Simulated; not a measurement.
# Where Cu_i (6-fold void) puts its levels in the gap of CuRhO2 (R-3m), part 2 of 2

Aim: at which Fermi levels does Cu_i (6-fold void) in CuRhO2 (R-3m) change its charge? The model is a cell of 24 host atoms with 1 Cu put in.

Place-levels on PBEsol runs: charge-transition levels and formation energies with image-charge correction and potential alignment at the atomic sites; PAW set soft_1.

So far. Step 3 (Placing the levels, PBEsol, a 2×2×2 shifted mesh): Under PBEsol the gap is 0.65 eV, (+1/0) 0.78 (outside the gap), (0/−1) 0.74 (outside the gap) (with band filling) eV.

## 5. Levels against the band edges, PBEsol, accuracy low

The energy is taken again at a 2×2×2 shifted mesh, on the same structure.

qm1.s0/input.yaml reads:

```yaml
crystal:
  checkpoint: "../qm1.relax.run"
  host: checkpoint
total_charge: -1
basis:
  ecutwfc: 420
  xc_grid: 2
hamiltonian:
  xc: pbesol
  pseudopotentials: { kind: paw, paw: { folder: soft_1 }, xc_functional: pbe }
kpoints:
  mp_grid: { grid: [2, 2, 2], shift: [0.5, 0.5, 0.5] }
scf:
  occupations: { method: fermi_dirac, width: 0.01 }
  max_iter: 100
output:
  forces: true
  eigenvalues: true
  charged_corrections:
    epsilon: [12.56, 12.56, 11.17]
    static_epsilon: [14.32, 14.32, 11.77]
    defect_position: [0.860123, 0.573415, 0.839261]
accuracy: low
checkpoint:
  write: "../qm1.s0.run"
  compress: false
  write_wavefunctions: false
  write_every: 100000
```

Run time: 2.9 s. Hardware: 8 threads of AMD EPYC 9B45 (Zen 5), shared host; peak memory 1.3 GiB; 20 s of CPU time.

levels.s0.yaml reads:

```yaml
host:
  run: host.s0.run
  levels_from: { run: edges.s0.run }
states: [qm1.s0.run, q0_M1.s0.run, qp1.s0.run, qm1_M2.s0.run, qp1_M2.s0.run]
geometry_from:
  qm1.s0.run: qm1.relax.run
  q0_M1.s0.run: q0_M1.relax.run
  qp1.s0.run: qp1.relax.run
  qm1_M2.s0.run: qm1_M2.relax.run
  qp1_M2.s0.run: qp1_M2.relax.run
  host.s0.run: host.relax.run
```

On the command line:

```console
> dft place-levels levels.s0.yaml -- --threads 8 --pin off --max-ram 15073MiB
```

Numbers of over 12 decimals in the logs are rounded to 6 here.

Log:

```text
(+1/0) 0.778 eV above the valence edge, in the conduction band; not on the lower envelope
[...]
edges by pbesol of host.levels_from (edges.s0.run), its mesh sampled to repeats of 30.72 Å (the valence edge +0.022 eV and the conduction edge -0.326 eV from those of the host's own run), gap 0.646 eV; the host is sampled to repeats of 14.67 Å
[... the lines on each state left out ...]
```

Elapsed: 0.2 s, on 8 threads.

Under PBEsol the gap is 0.65 eV, (+1/0) 0.78 (outside the gap), (0/−1) 0.74 (outside the gap) (with band filling) eV.

## 6. Placing the levels, PBEsol, xc grid 3

qm1.s1/input.yaml, as its differences from qm1.s0/input.yaml of step 5:

```diff
@@ -6,3 +6,3 @@
   ecutwfc: 420
-  xc_grid: 2
+  xc_grid: 3
 hamiltonian:
@@ -22,5 +22,4 @@
     defect_position: [0.860123, 0.573415, 0.839261]
-accuracy: low
 checkpoint:
-  write: "../qm1.s0.run"
+  write: "../qm1.s1.run"
   compress: false
```

Elapsed: 3.5 s, on 8 threads; peak memory 1.4 GiB; 21 s of CPU time.

levels.s1.yaml reads:

```yaml
host:
  run: host.s1.run
  levels_from: { run: edges.s1.run }
states: [qm1.s1.run, q0_M1.s1.run, qp1.s1.run, qm1_M2.s1.run, qp1_M2.s1.run]
geometry_from:
  qm1.s1.run: qm1.relax.run
  q0_M1.s1.run: q0_M1.relax.run
  qp1.s1.run: qp1.relax.run
  qm1_M2.s1.run: qm1_M2.relax.run
  qp1_M2.s1.run: qp1_M2.relax.run
  host.s1.run: host.relax.run
```

On the command line:

```console
> dft place-levels levels.s1.yaml -- --threads 8 --pin off --max-ram 15073MiB
```

Log:

```text
(+1/0) 0.778 eV above the valence edge, in the conduction band; not on the lower envelope
[...]
[... the lines on each state left out ...]
```

Run time: 0.17 s. Hardware: 8 threads.

Under PBEsol the gap is 0.65 eV, (+1/0) 0.78 (outside the gap), (0/−1) 0.74 (outside the gap) (with band filling) eV; the stage before (PBEsol) gave a gap of 0.65 eV and levels within 0.00 eV of these.

## 7. place-levels, PBEsol, density cutoff ratio 6

qm1.s2/input.yaml, as its differences from qm1.s1/input.yaml of step 6:

```diff
@@ -6,3 +6,4 @@
   ecutwfc: 420
-  xc_grid: 3
+  xc_grid: 2
+  ecutrho_ratio: 6
 hamiltonian:
@@ -23,3 +24,3 @@
 checkpoint:
-  write: "../qm1.s1.run"
+  write: "../qm1.s2.run"
   compress: false
```

Wall time 6.3 s (8 threads); peak memory 1.4 GiB.

levels.s2.yaml reads:

```yaml
host:
  run: host.s2.run
  levels_from: { run: edges.s2.run }
states: [qm1.s2.run, q0_M1.s2.run, qp1.s2.run, qm1_M2.s2.run, qp1_M2.s2.run]
geometry_from:
  qm1.s2.run: qm1.relax.run
  q0_M1.s2.run: q0_M1.relax.run
  qp1.s2.run: qp1.relax.run
  qm1_M2.s2.run: qm1_M2.relax.run
  qp1_M2.s2.run: qp1_M2.relax.run
  host.s2.run: host.relax.run
```

On the command line:

```console
> dft place-levels levels.s2.yaml -- --threads 8 --pin off --max-ram 15073MiB
```

Log:

```text
(+1/0) 0.778 eV above the valence edge, in the conduction band; not on the lower envelope
[...]
[... the lines on each state left out ...]
```

The job ended after 0.18 s (8 threads).

Under PBEsol the gap is 0.65 eV, (+1/0) 0.78 (outside the gap), (0/−1) 0.74 (outside the gap) (with band filling) eV; the stage before (PBEsol) gave a gap of 0.65 eV and levels within 0.00 eV of these.

## 8. Levels against the band edges, PBEsol, density cutoff ratio 9

qm1.s3/input.yaml, as its differences from qm1.s2/input.yaml of step 7:

```diff
@@ -7,3 +7,3 @@
   xc_grid: 2
-  ecutrho_ratio: 6
+  ecutrho_ratio: 9
 hamiltonian:
@@ -24,3 +24,3 @@
 checkpoint:
-  write: "../qm1.s2.run"
+  write: "../qm1.s3.run"
   compress: false
```

Run time: 3.1 s. Hardware: 8 threads; peak memory 1.5 GiB; 21 s of CPU time.

levels.s3.yaml reads:

```yaml
host:
  run: host.s3.run
states: [qm1.s3.run, q0_M1.s3.run, qp1.s3.run, qm1_M2.s3.run, qp1_M2.s3.run]
geometry_from:
  qm1.s3.run: qm1.relax.run
  q0_M1.s3.run: q0_M1.relax.run
  qp1.s3.run: qp1.relax.run
  qm1_M2.s3.run: qm1_M2.relax.run
  qp1_M2.s3.run: qp1_M2.relax.run
  host.s3.run: host.relax.run
```

On the command line:

```console
> dft place-levels levels.s3.yaml -- --threads 8 --pin off --max-ram 15073MiB
```

Log:

```text
(+1/0) 0.778 eV above the valence edge, in the conduction band; not on the lower envelope
[...]
edges by pbesol, gap 0.647 eV; the host is sampled to repeats of 14.67 Å
[... the lines on each state left out ...]
```

Wall time 0.16 s (8 threads).

Under PBEsol the gap is 0.65 eV, (+1/0) 0.78 (outside the gap), (0/−1) 0.74 (outside the gap) (with band filling) eV; the stage before (PBEsol) gave a gap of 0.65 eV and levels within 0.00 eV of these.

## 9. Levels against the band edges, PBEsol, SCF threshold 0.01

qm1.s4/input.yaml, as its differences from qm1.s3/input.yaml of step 8:

```diff
@@ -7,3 +7,2 @@
   xc_grid: 2
-  ecutrho_ratio: 9
 hamiltonian:
@@ -16,2 +15,3 @@
   max_iter: 100
+  convergence: { dr2_threshold: 0.01 }
 output:
@@ -24,3 +24,3 @@
 checkpoint:
-  write: "../qm1.s3.run"
+  write: "../qm1.s4.run"
   compress: false
```

Elapsed: 2.7 s, on 8 threads; peak memory 1.3 GiB; 19 s of CPU time.

levels.s4.yaml reads:

```yaml
host:
  run: host.s4.run
  levels_from: { run: edges.s4.run }
states: [qm1.s4.run, q0_M1.s4.run, qp1.s4.run, qm1_M2.s4.run, qp1_M2.s4.run]
geometry_from:
  qm1.s4.run: qm1.relax.run
  q0_M1.s4.run: q0_M1.relax.run
  qp1.s4.run: qp1.relax.run
  qm1_M2.s4.run: qm1_M2.relax.run
  qp1_M2.s4.run: qp1_M2.relax.run
  host.s4.run: host.relax.run
```

On the command line:

```console
> dft place-levels levels.s4.yaml -- --threads 8 --pin off --max-ram 15073MiB
```

Log:

```text
(+1/0) 0.805 eV above the valence edge, in the conduction band; not on the lower envelope
[...]
[... the lines on each state left out ...]
```

Elapsed: 0.19 s, on 8 threads.

Under PBEsol the gap is 0.65 eV, (+1/0) 0.80 (outside the gap), (0/−1) 0.71 (outside the gap) (with band filling) eV; the stage before (PBEsol) gave a gap of 0.65 eV and levels within 0.03 eV of these.

## 10. place-levels, PBEsol, SCF threshold 0.001

qm1.s5/input.yaml, as its differences from qm1.s4/input.yaml of step 9:

```diff
@@ -15,3 +15,3 @@
   max_iter: 100
-  convergence: { dr2_threshold: 0.01 }
+  convergence: { dr2_threshold: 0.001 }
 output:
@@ -24,3 +24,3 @@
 checkpoint:
-  write: "../qm1.s4.run"
+  write: "../qm1.s5.run"
   compress: false
```

The job ended after 2.6 s (8 threads; peak memory 1.3 GiB; 18 s of CPU time).

levels.s5.yaml reads:

```yaml
host:
  run: host.s5.run
  levels_from: { run: edges.s5.run }
states: [qm1.s5.run, q0_M1.s5.run, qp1.s5.run, qm1_M2.s5.run, qp1_M2.s5.run]
geometry_from:
  qm1.s5.run: qm1.relax.run
  q0_M1.s5.run: q0_M1.relax.run
  qp1.s5.run: qp1.relax.run
  qm1_M2.s5.run: qm1_M2.relax.run
  qp1_M2.s5.run: qp1_M2.relax.run
  host.s5.run: host.relax.run
```

On the command line:

```console
> dft place-levels levels.s5.yaml -- --threads 8 --pin off --max-ram 15073MiB
```

Log:

```text
(+1/0) 0.786 eV above the valence edge, in the conduction band; not on the lower envelope
[...]
[... the lines on each state left out ...]
```

It took 0.21 s on 8 threads.

Under PBEsol the gap is 0.64 eV, (+1/0) 0.79 (outside the gap), (0/−1) 0.72 (outside the gap) (with band filling) eV; the stage before (PBEsol) gave a gap of 0.65 eV and levels within 0.02 eV of these.

## 11. Cost and result

Levels between neighbouring charges, in eV above each run's own valence top:

|  | gap (eV) | (+1/0) | (0/−1) | CPU time a state at this stage (restarts are quicker than cold starts) |
| --- | --- | --- | --- | --- |
| PBEsol, 2×2×2 shifted mesh | 0.65 | 0.78 | 0.74 | 35 s |
| accuracy low | 0.65 | 0.78 | 0.74 | 40 s |
| xc grid 3 | 0.65 | 0.78 | 0.74 | 43 s |
| density cutoff ratio 6 | 0.65 | 0.78 | 0.74 | 42 s |
| density cutoff ratio 9 | 0.65 | 0.78 | 0.74 | 43 s |
| SCF threshold 0.01 eV | 0.65 | 0.80 | 0.71 | 32 s |
| SCF threshold 0.001 eV | 0.64 | 0.79 | 0.72 | 32 s |

Cost of the single points in the series (mean over the states), on AMD EPYC 9B45 (Zen 5), shared host:

| setting | threads | wall time | peak memory (GiB) | SCF cycles | plane waves |
| --- | --- | --- | --- | --- | --- |
| accuracy low | 8 | 6.3 s | 2.2 | 19 | 5395 |
| xc grid 3 | 8 | 9.5 s | 2.2 | 19 | 5395 |
| density cutoff ratio 6 | 8 | 7 s | 2.3 | 19 | 5395 |
| density cutoff ratio 9 | 8 | 6 s | 2.5 | 19 | 5395 |
| SCF threshold 0.01 eV | 8 | 4.5 s | 2.2 | 12 | 5395 |
| SCF threshold 0.001 eV | 8 | 4.5 s | 2.2 | 13 | 5395 |

## 12. Summary of results

```
gap of the host                                                             : 0.65 eV (PBEsol)
level (plus 1/0)                                                            : 0.78 eV above the valence top, past the conduction bottom, not a change between lowest states
level (0/minus 1)                                                           : 0.74 eV above the valence top, past the conduction bottom, not a change between lowest states (1.06 eV above the valence top without the band-filling term)
lowest of the charges placed, just above the valence top (0.02 eV)          : +1
lowest of the charges placed, just below the conduction bottom (0.02 eV)    : +1
lowest formation energy at mid-gap of the charges run, elemental references : 2.44 eV
```

**Reading.** Of the charges placed (−1, 0 and +1), +1 is the lowest from 0.02 eV above the valence top to 0.02 eV below the conduction bottom, a gap of 0.65 eV. (+1/0) lies 0.13 eV from a band edge, less than the doubt on such levels. Charges above +1 were not placed, so these runs say nothing of levels that involve them. States placed: +1 at 0 μB and 2 μB; 0 at 1 μB; −1 at 0 μB and 2 μB. Other spin states or structures, where not listed, weren't placed. The program finds carriers beyond a band edge of the host and adds a band-filling term at charge −1 (-0.32 eV); steps to such a charge show no bound level, and a defect level inside a band would be read the same way. Against the last setting (SCF threshold 0.001 eV) the levels differ by up to 0.01 eV at accuracy low, 0.01 eV at xc grid 3, 0.01 eV at density cutoff ratio 6, 0.02 eV at density cutoff ratio 9, 0.02 eV at SCF threshold 0.01 eV; coarse members of the series are not the defect's levels. At charge −1, 0 and +1 the atom put in ends up to 1.1 Å from its starting place, so the name tells the start alone and the levels can join different sites. Going from one point at (¼, ¼, ¼) to a 2×2×2 shifted mesh moves the levels that carry no band-filling term by up to 0.17 eV and formation energies against the elements by up to 0.22 eV; band-filling terms, which differ between samplings, are in these energies. The program doubts the alignment of potentials for at least one state, a sign that the cell is small. Keep in mind: the images are only 5.9 Å apart; PBEsol makes the gap too small and tends to spread out bound carriers; where a gas molecule sets a chemical potential or the host's formation energy, its binding is uncorrected; spin–orbit coupling, which can matter with heavy atoms, is left out; force components of up to 0.21 eV/Å remain in a run at the final settings.

[Logs are printed without paths, hosts, clocks, repeated set-up lines and the standing remarks that a program may print on its own settings, such as how far it seeks lower states.]

[Hosts, paths, dates, database ids (printed as entryN), source tags and the programs' standing remarks are cut or masked in the printed files.]

[Where a table of states has a column of steps, it counts the stored structures, which are thinned; the runs took as many ionic steps or more.]

[A defect's name tells the site on which it was built; relaxed atoms can leave that site.]

[For some hosts the program warned that the k-mesh of the response run may be too coarse for force constants and the static dielectric constant; such warnings are not shown here.]
